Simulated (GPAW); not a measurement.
# Cost against accuracy in the optics of InP

How far do the settings move the optical read-outs of InP? The cell comes from an older database entry, whose edges can differ from later determinations, mostly by under a per cent.

Method: DFT, LDA, plane-wave PAW (GPAW data sets), scalar-relativistic, RPA, optical limit, in GPAW 26.7.0.

The database entry behind the starting cell differs from later determinations by our own check (0.1 to 0.3 % short, probably kX units), so it need not match the best structure at ambient conditions.

### Step 1. Set-up

Symmetry: F-43m, No. 216, cubic system. Conventional cell: a = 5.861 Å, b = 5.861 Å, c = 5.861 Å, α = 90.00°, β = 90.00°, γ = 90.00°. Nearest to In lie 4 P at 2.54 Å. P has 4 In at 2.54 Å nearest. Farther neighbours are not listed.

Coordinates:

```xyz
2
Lattice="0.0000 2.9305 2.9305 2.9305 0.0000 2.9305 2.9305 2.9305 0.0000" Properties=species:S:1:pos:R:3 pbc="T T T"
In    0.0000    0.0000    0.0000
P     4.3957    4.3957    4.3957
```

### Step 2. Bands for the response

At the fixed density, many empty bands are solved on the mesh of the response, since the spectrum sums over them.

This step: DFT, LDA, plane-wave PAW (GPAW data sets), scalar-relativistic, bands at fixed density (GPAW 26.7.0).

The input, nscf.py:

```python
from ase.dft.bandgap import bandgap
from gpaw import GPAW, FermiDirac

calc = GPAW('gs.gpw').fixed_density(kpts={'size': (10, 10, 10), 'gamma': True}, nbands=53, convergence={'bands': 47},
                                    occupations=FermiDirac(0.001), txt='nscf.txt')
print('gap (eV)', bandgap(calc, output=None)[0])
print('direct gap (eV)', bandgap(calc, direct=True, output=None)[0])
print('top band over the Fermi level (eV)', min(calc.get_eigenvalues(kpt=k)[46] for k in range(len(calc.get_ibz_k_points()))) - calc.get_fermi_level())
calc.write('full.gpw', mode='all')
```

Launch:

```sh
OMP_NUM_THREADS=1 python nscf.py
```

Numbers of over 12 decimals in the logs are rounded to 6 here.

Log:

```text
Diagonalizing LCAO Hamiltonian
Converting LCAO to pw mode
convergence criteria:
- Maximum integral of absolute [eigenst]ate change: 4e-08 eV^2 / valence electron
maximum number of iterations: 150

SCF iterations
|iter     |      energy | eigst |  dens |
|iter:   1||             | +3.86 |       |
|iter:   2||             | +2.54 |       |
|iter:   3||             | +1.51 |       |
[...]
|iter:  12||             | -6.88 |       |
|iter:  13||             | -7.36 |       |
|iter:  14||             | -7.76c|       |
SCF steps: 14
  __  _  _
 | _ |_)|_||  |
 |__||  | ||/\| - 26.7.0

Versions:
  Python: 3.12.14
  ASE:    3.29.0
  Numpy:  2.5.5
  Scipy:  1.18.1
  Libxc:  7.0.0

Input parameters:
  mode=PW(ecut=500.0),
  convergence={'bands': 47},
  gpts=array([24, 24, 24]),
  kpts=MonkhorstPack(size=(10, 10, 10), gamma=True),
  maxiter=150,
  nbands=53,
  occupations=Occupations(name='fermi-dirac', width=0.001, fixmagmom=False),
  parallel={},
  xc=XC(name='LDA')

--- standard output ---
gap (eV) 0.476970
direct gap (eV) 0.476970
top band over the Fermi level (eV) 38.223092
```

Run time: 2.5 min. Hardware: 1 thread of Arm Neoverse N1, shared host; peak memory 0.21 GiB.

Read-outs, printed or worked out from the files:

```
gap on the k-mesh      : 0.4770 eV
direct gap on the mesh : 0.4770 eV
```

### Step 3. Dielectric function, RPA

Local fields let the induced charge screen the field inside the cell, which as a rule lowers ε, most along directions where the density is uneven.

This step: DFT, LDA, plane-wave PAW (GPAW data sets), scalar-relativistic, RPA, optical limit (GPAW 26.7.0).

The input, df.py:

```python
from gpaw.response.df import DielectricFunction

df = DielectricFunction('full.gpw', frequencies={'type': 'nonlinear', 'domega0': 0.03, 'omega2': 8},
                        ecut=50,
                        eta=0.15,
                        nbands=47,
                        txt='df.txt')
for direction in ['x']:
    df.get_dielectric_function(xc='RPA', direction=direction, filename=f'df_{direction}.csv')
```

Launch:

```sh
OMP_NUM_THREADS=1 python df.py
```

Log:

```text
Using integrator: PointIntegrator
NonLinearFrequencyDescriptor(from 0.000 to 57.067 eV, 482 points)
Nonperiodic BCs:  [False False False]
Using integrator: PointIntegrator
NonLinearFrequencyDescriptor(from 0.000 to 57.067 eV, 482 points)
Nonperiodic BCs:  [False False False]

Calculating chi0 body with:
    Ground state adapter containing:
    Number of spins: 1
    Number of kpoints: 1000
    Number of irreducible kpoints: 47
    Number of completely occupied states: 9
    Number of partially occupied states: 9

    Linear response parametrization:
    q_c: [0.0, 0.0, 0.0]
[...]
Calculating chi0 optical extensions with:
    Ground state adapter containing:
    Number of spins: 1
    Number of kpoints: 1000
    Number of irreducible kpoints: 47
    Number of completely occupied states: 9
    Number of partially occupied states: 9

    Linear response parametrization:
    Number of frequency points: 482
    Planewave cutoff: 50.0
    Number of bands: 47
    Number of planewaves: 51
    Broadening (eta): 0.15
Integrating chi0 head and wings.

Symmetries of q_c:
    Direct symmetries (Uq -> q): 24
    Indirect symmetries (TUq -> q): 24
In total 48 allowed symmetries.

47 groups of equivalent kpoints. 95.3% reduction.

Integral kind: spectral function wings
```

Run time: 22 s. Hardware: 1 thread; peak memory 0.28 GiB.

Numbers from this step:

| Item | Value |
| --- | --- |
| electronic dielectric constant ε∞, mean over x, y and z (by symmetry where fewer were run) | 16.86 |

The Im ε, E ∥ x has structure finer than the step of the table below, so its rows give means over 0.5 eV, whole bins alone (the curve runs from 0 to 14.0 eV). Peaks (eV: height): 0.49: 9.78, 2.24: 10.5, 4.11: 21.3, 4.93: 14.4.

Sum at mesh points, not converged in k; values under the direct gap are tails of Lorentzian lines. The Im ε, E ∥ x by photon energy; means over each step:

```
photon energy (eV)  Im ε, E ∥ x
               0.5         6.16
               1.0         1.78
               1.5         4.04
               2.0         7.27
               2.5         8.21
               3.0         9.57
               3.5         8.54
               4.0         17.1
               4.5         10.6
               5.0         12.2
               5.5         7.91
               6.0         5.89
               6.5         5.13
               7.0         3.90
               7.5         3.08
               8.0         2.37
               8.5         2.03
               9.0         1.78
               9.5         1.46
              10.0         1.23
              10.5         1.04
              11.0        0.811
              11.5        0.702
              12.0        0.566
              12.5        0.542
              13.0        0.498
              13.5        0.466
```

### Step 4. Scissors of 0.4 eV

The gap is opened by hand; the transitions move up and the static response falls.

df.py, as its differences from that of step 3:

```diff
@@ -6,2 +6,3 @@
                         nbands=47,
+                        eshift=0.4,
                         txt='df.txt')
```

Launch:

```sh
OMP_NUM_THREADS=1 python df.py
```

Log:

```text
Using integrator: PointIntegrator
NonLinearFrequencyDescriptor(from 0.000 to 57.067 eV, 482 points)
Nonperiodic BCs:  [False False False]
Using integrator: PointIntegrator
NonLinearFrequencyDescriptor(from 0.000 to 57.067 eV, 482 points)
Nonperiodic BCs:  [False False False]

Calculating chi0 body with:
    Ground state adapter containing:
    Number of spins: 1
    Number of kpoints: 1000
    Number of irreducible kpoints: 47
    Number of completely occupied states: 9
    Number of partially occupied states: 9

    Linear response parametrization:
    q_c: [0.0, 0.0, 0.0]
[...]
Calculating chi0 optical extensions with:
    Ground state adapter containing:
    Number of spins: 1
    Number of kpoints: 1000
    Number of irreducible kpoints: 47
    Number of completely occupied states: 9
    Number of partially occupied states: 9

    Linear response parametrization:
    Number of frequency points: 482
    Planewave cutoff: 50.0
    Number of bands: 47
    Number of planewaves: 51
    Broadening (eta): 0.15
Integrating chi0 head and wings.

Symmetries of q_c:
    Direct symmetries (Uq -> q): 24
    Indirect symmetries (TUq -> q): 24
In total 48 allowed symmetries.

47 groups of equivalent kpoints. 95.3% reduction.

Integral kind: spectral function wings
```

Elapsed: 22 s, on 1 thread; peak memory 0.28 GiB.

Numbers from this step:

| Quantity | Value |
| --- | --- |
| electronic dielectric constant ε∞, mean over x, y and z (by symmetry where fewer were run) | 13.38 |

The Im ε has structure finer than the step of the table below, so its rows give means over 0.5 eV, whole bins alone (the curve runs from 0 to 14.0 eV). Peaks (eV: height): base run 0.49: 9.78, 2.24: 10.5, 4.11: 21.3, 4.93: 14.4; scissors of 0.4 eV 0.88: 10.2, 2.66: 10.5, 4.52: 21.4, 5.37: 14.5.

The runs together. Im ε against photon energy; means over each step:

```
photon energy (eV)  base run  scissors of 0.4 eV
               0.5      6.16                1.93
               1.0      1.78                5.99
               1.5      4.04                2.08
               2.0      7.27                4.17
               2.5      8.21                8.61
               3.0      9.57                8.01
               3.5      8.54                9.61
               4.0      17.1                9.28
               4.5      10.6                17.6
               5.0      12.2                10.2
               5.5      7.91                11.4
               6.0      5.89                7.70
               6.5      5.13                5.72
               7.0      3.90                4.94
               7.5      3.08                3.70
               8.0      2.37                2.97
               8.5      2.03                2.30
               9.0      1.78                1.96
               9.5      1.46                1.76
              10.0      1.23                1.37
              10.5      1.04                1.27
              11.0     0.811               0.988
              11.5     0.702               0.787
              12.0     0.566               0.683
              12.5     0.542               0.560
              13.0     0.498               0.544
              13.5     0.466               0.494
```

ε∞ goes from 16.9 to 13.4, at about the same cost with the bands' step included (this step alone took 22 s, against 22 s).

### Step 5. Scissors of 0.8 eV

df.py, as its differences from that of step 4:

```diff
@@ -6,3 +6,3 @@
                         nbands=47,
-                        eshift=0.4,
+                        eshift=0.8,
                         txt='df.txt')
```

Launch:

```sh
OMP_NUM_THREADS=1 python df.py
```

Log:

```text
Using integrator: PointIntegrator
NonLinearFrequencyDescriptor(from 0.000 to 57.067 eV, 482 points)
Nonperiodic BCs:  [False False False]
Using integrator: PointIntegrator
NonLinearFrequencyDescriptor(from 0.000 to 57.067 eV, 482 points)
Nonperiodic BCs:  [False False False]

Calculating chi0 body with:
    Ground state adapter containing:
    Number of spins: 1
    Number of kpoints: 1000
    Number of irreducible kpoints: 47
    Number of completely occupied states: 9
    Number of partially occupied states: 9

    Linear response parametrization:
    q_c: [0.0, 0.0, 0.0]
[...]
Calculating chi0 optical extensions with:
    Ground state adapter containing:
    Number of spins: 1
    Number of kpoints: 1000
    Number of irreducible kpoints: 47
    Number of completely occupied states: 9
    Number of partially occupied states: 9

    Linear response parametrization:
    Number of frequency points: 482
    Planewave cutoff: 50.0
    Number of bands: 47
    Number of planewaves: 51
    Broadening (eta): 0.15
Integrating chi0 head and wings.

Symmetries of q_c:
    Direct symmetries (Uq -> q): 24
    Indirect symmetries (TUq -> q): 24
In total 48 allowed symmetries.

47 groups of equivalent kpoints. 95.3% reduction.

Integral kind: spectral function wings
```

Elapsed: 21 s, on 1 thread; peak memory 0.28 GiB.

This step gave:

- electronic dielectric constant ε∞, mean over x, y and z (by symmetry where fewer were run): 11.52

The Im ε has structure finer than the step of the table below, so its rows give means over 0.5 eV, whole bins alone (the curve runs from 0 to 14.0 eV). Peaks (eV: height): base run 0.49: 9.78, 2.24: 10.5, 4.11: 21.3, 4.93: 14.4; scissors of 0.8 eV 1.28: 10.2, 3.06: 10.6, 4.93: 21.3, 5.77: 14.6.

The runs together. The Im ε by photon energy; means over each step:

```
photon energy (eV)  base run  scissors of 0.8 eV
               0.5      6.16               0.412
               1.0      1.78                3.53
               1.5      4.04                4.80
               2.0      7.27                2.75
               2.5      8.21                4.24
               3.0      9.57                9.26
               3.5      8.54                8.31
               4.0      17.1                9.35
               4.5      10.6                10.7
               5.0      12.2                16.7
               5.5      7.91                10.9
               6.0      5.89                10.1
               6.5      5.13                7.40
               7.0      3.90                5.63
               7.5      3.08                4.72
               8.0      2.37                3.50
               8.5      2.03                2.85
               9.0      1.78                2.25
               9.5      1.46                1.91
              10.0      1.23                1.75
              10.5      1.04                1.30
              11.0     0.811                1.27
              11.5     0.702               0.948
              12.0     0.566               0.770
              12.5     0.542               0.657
              13.0     0.498               0.561
              13.5     0.466               0.541
```

ε∞ goes from 16.9 to 11.5, at about the same cost with the bands' step included (this step alone took 21 s, against 22 s).

### Step 6. Scissors of 1.2 eV

df.py, as its differences from that of step 5:

```diff
@@ -6,3 +6,3 @@
                         nbands=47,
-                        eshift=0.8,
+                        eshift=1.2,
                         txt='df.txt')
```

Launch:

```sh
OMP_NUM_THREADS=1 python df.py
```

Log:

```text
Using integrator: PointIntegrator
NonLinearFrequencyDescriptor(from 0.000 to 57.067 eV, 482 points)
Nonperiodic BCs:  [False False False]
Using integrator: PointIntegrator
NonLinearFrequencyDescriptor(from 0.000 to 57.067 eV, 482 points)
Nonperiodic BCs:  [False False False]

Calculating chi0 body with:
    Ground state adapter containing:
    Number of spins: 1
    Number of kpoints: 1000
    Number of irreducible kpoints: 47
    Number of completely occupied states: 9
    Number of partially occupied states: 9

    Linear response parametrization:
    q_c: [0.0, 0.0, 0.0]
[...]
Calculating chi0 optical extensions with:
    Ground state adapter containing:
    Number of spins: 1
    Number of kpoints: 1000
    Number of irreducible kpoints: 47
    Number of completely occupied states: 9
    Number of partially occupied states: 9

    Linear response parametrization:
    Number of frequency points: 482
    Planewave cutoff: 50.0
    Number of bands: 47
    Number of planewaves: 51
    Broadening (eta): 0.15
Integrating chi0 head and wings.

Symmetries of q_c:
    Direct symmetries (Uq -> q): 24
    Indirect symmetries (TUq -> q): 24
In total 48 allowed symmetries.

47 groups of equivalent kpoints. 95.3% reduction.

Integral kind: spectral function wings
```

The job ended after 21 s (1 thread; peak memory 0.28 GiB).

Read-outs, printed or worked out from the files:

* electronic dielectric constant ε∞, mean over x, y and z (by symmetry where fewer were run): 10.30
* main peak of Im epsilon, first axis: 5.314 eV

The Im ε has structure finer than the step of the table below, so its rows give means over 0.5 eV, whole bins alone (the curve runs from 0 to 14.0 eV). Peaks (eV: height): base run 0.49: 9.78, 2.24: 10.5, 4.11: 21.3, 4.93: 14.4; scissors of 1.2 eV 1.66: 10.0, 3.47: 10.6, 5.32: 21.5, 6.18: 14.5.

The runs together. Table of Im ε by photon energy; means over each step:

```
photon energy (eV)  base run  scissors of 1.2 eV
               0.5      6.16               0.179
               1.0      1.78               0.640
               1.5      4.04                5.27
               2.0      7.27                3.23
               2.5      8.21                3.50
               3.0      9.57                4.79
               3.5      8.54                9.21
               4.0      17.1                8.79
               4.5      10.6                9.02
               5.0      12.2                12.8
               5.5      7.91                14.8
               6.0      5.89                12.0
               6.5      5.13                9.00
               7.0      3.90                6.95
               7.5      3.08                5.55
               8.0      2.37                4.45
               8.5      2.03                3.38
               9.0      1.78                2.72
               9.5      1.46                2.21
              10.0      1.23                1.90
              10.5      1.04                1.70
              11.0     0.811                1.25
              11.5     0.702                1.22
              12.0     0.566               0.916
              12.5     0.542               0.758
              13.0     0.498               0.630
              13.5     0.466               0.564
```

ε∞ goes from 16.9 to 10.3, at about the same cost with the bands' step included (this step alone took 21 s, against 22 s).

(Part 1 of 2 ends here.)

[Machine, clock and banner lines and Python warnings are left out of the logs.]

[Logs are printed without paths, hosts, clocks, repeated set-up lines and the standing remarks that a program may print on its own settings, such as how far it seeks lower states.]

[Hosts, paths, dates, database ids (printed as entryN), source tags and the programs' standing remarks are cut or masked in the printed files.]
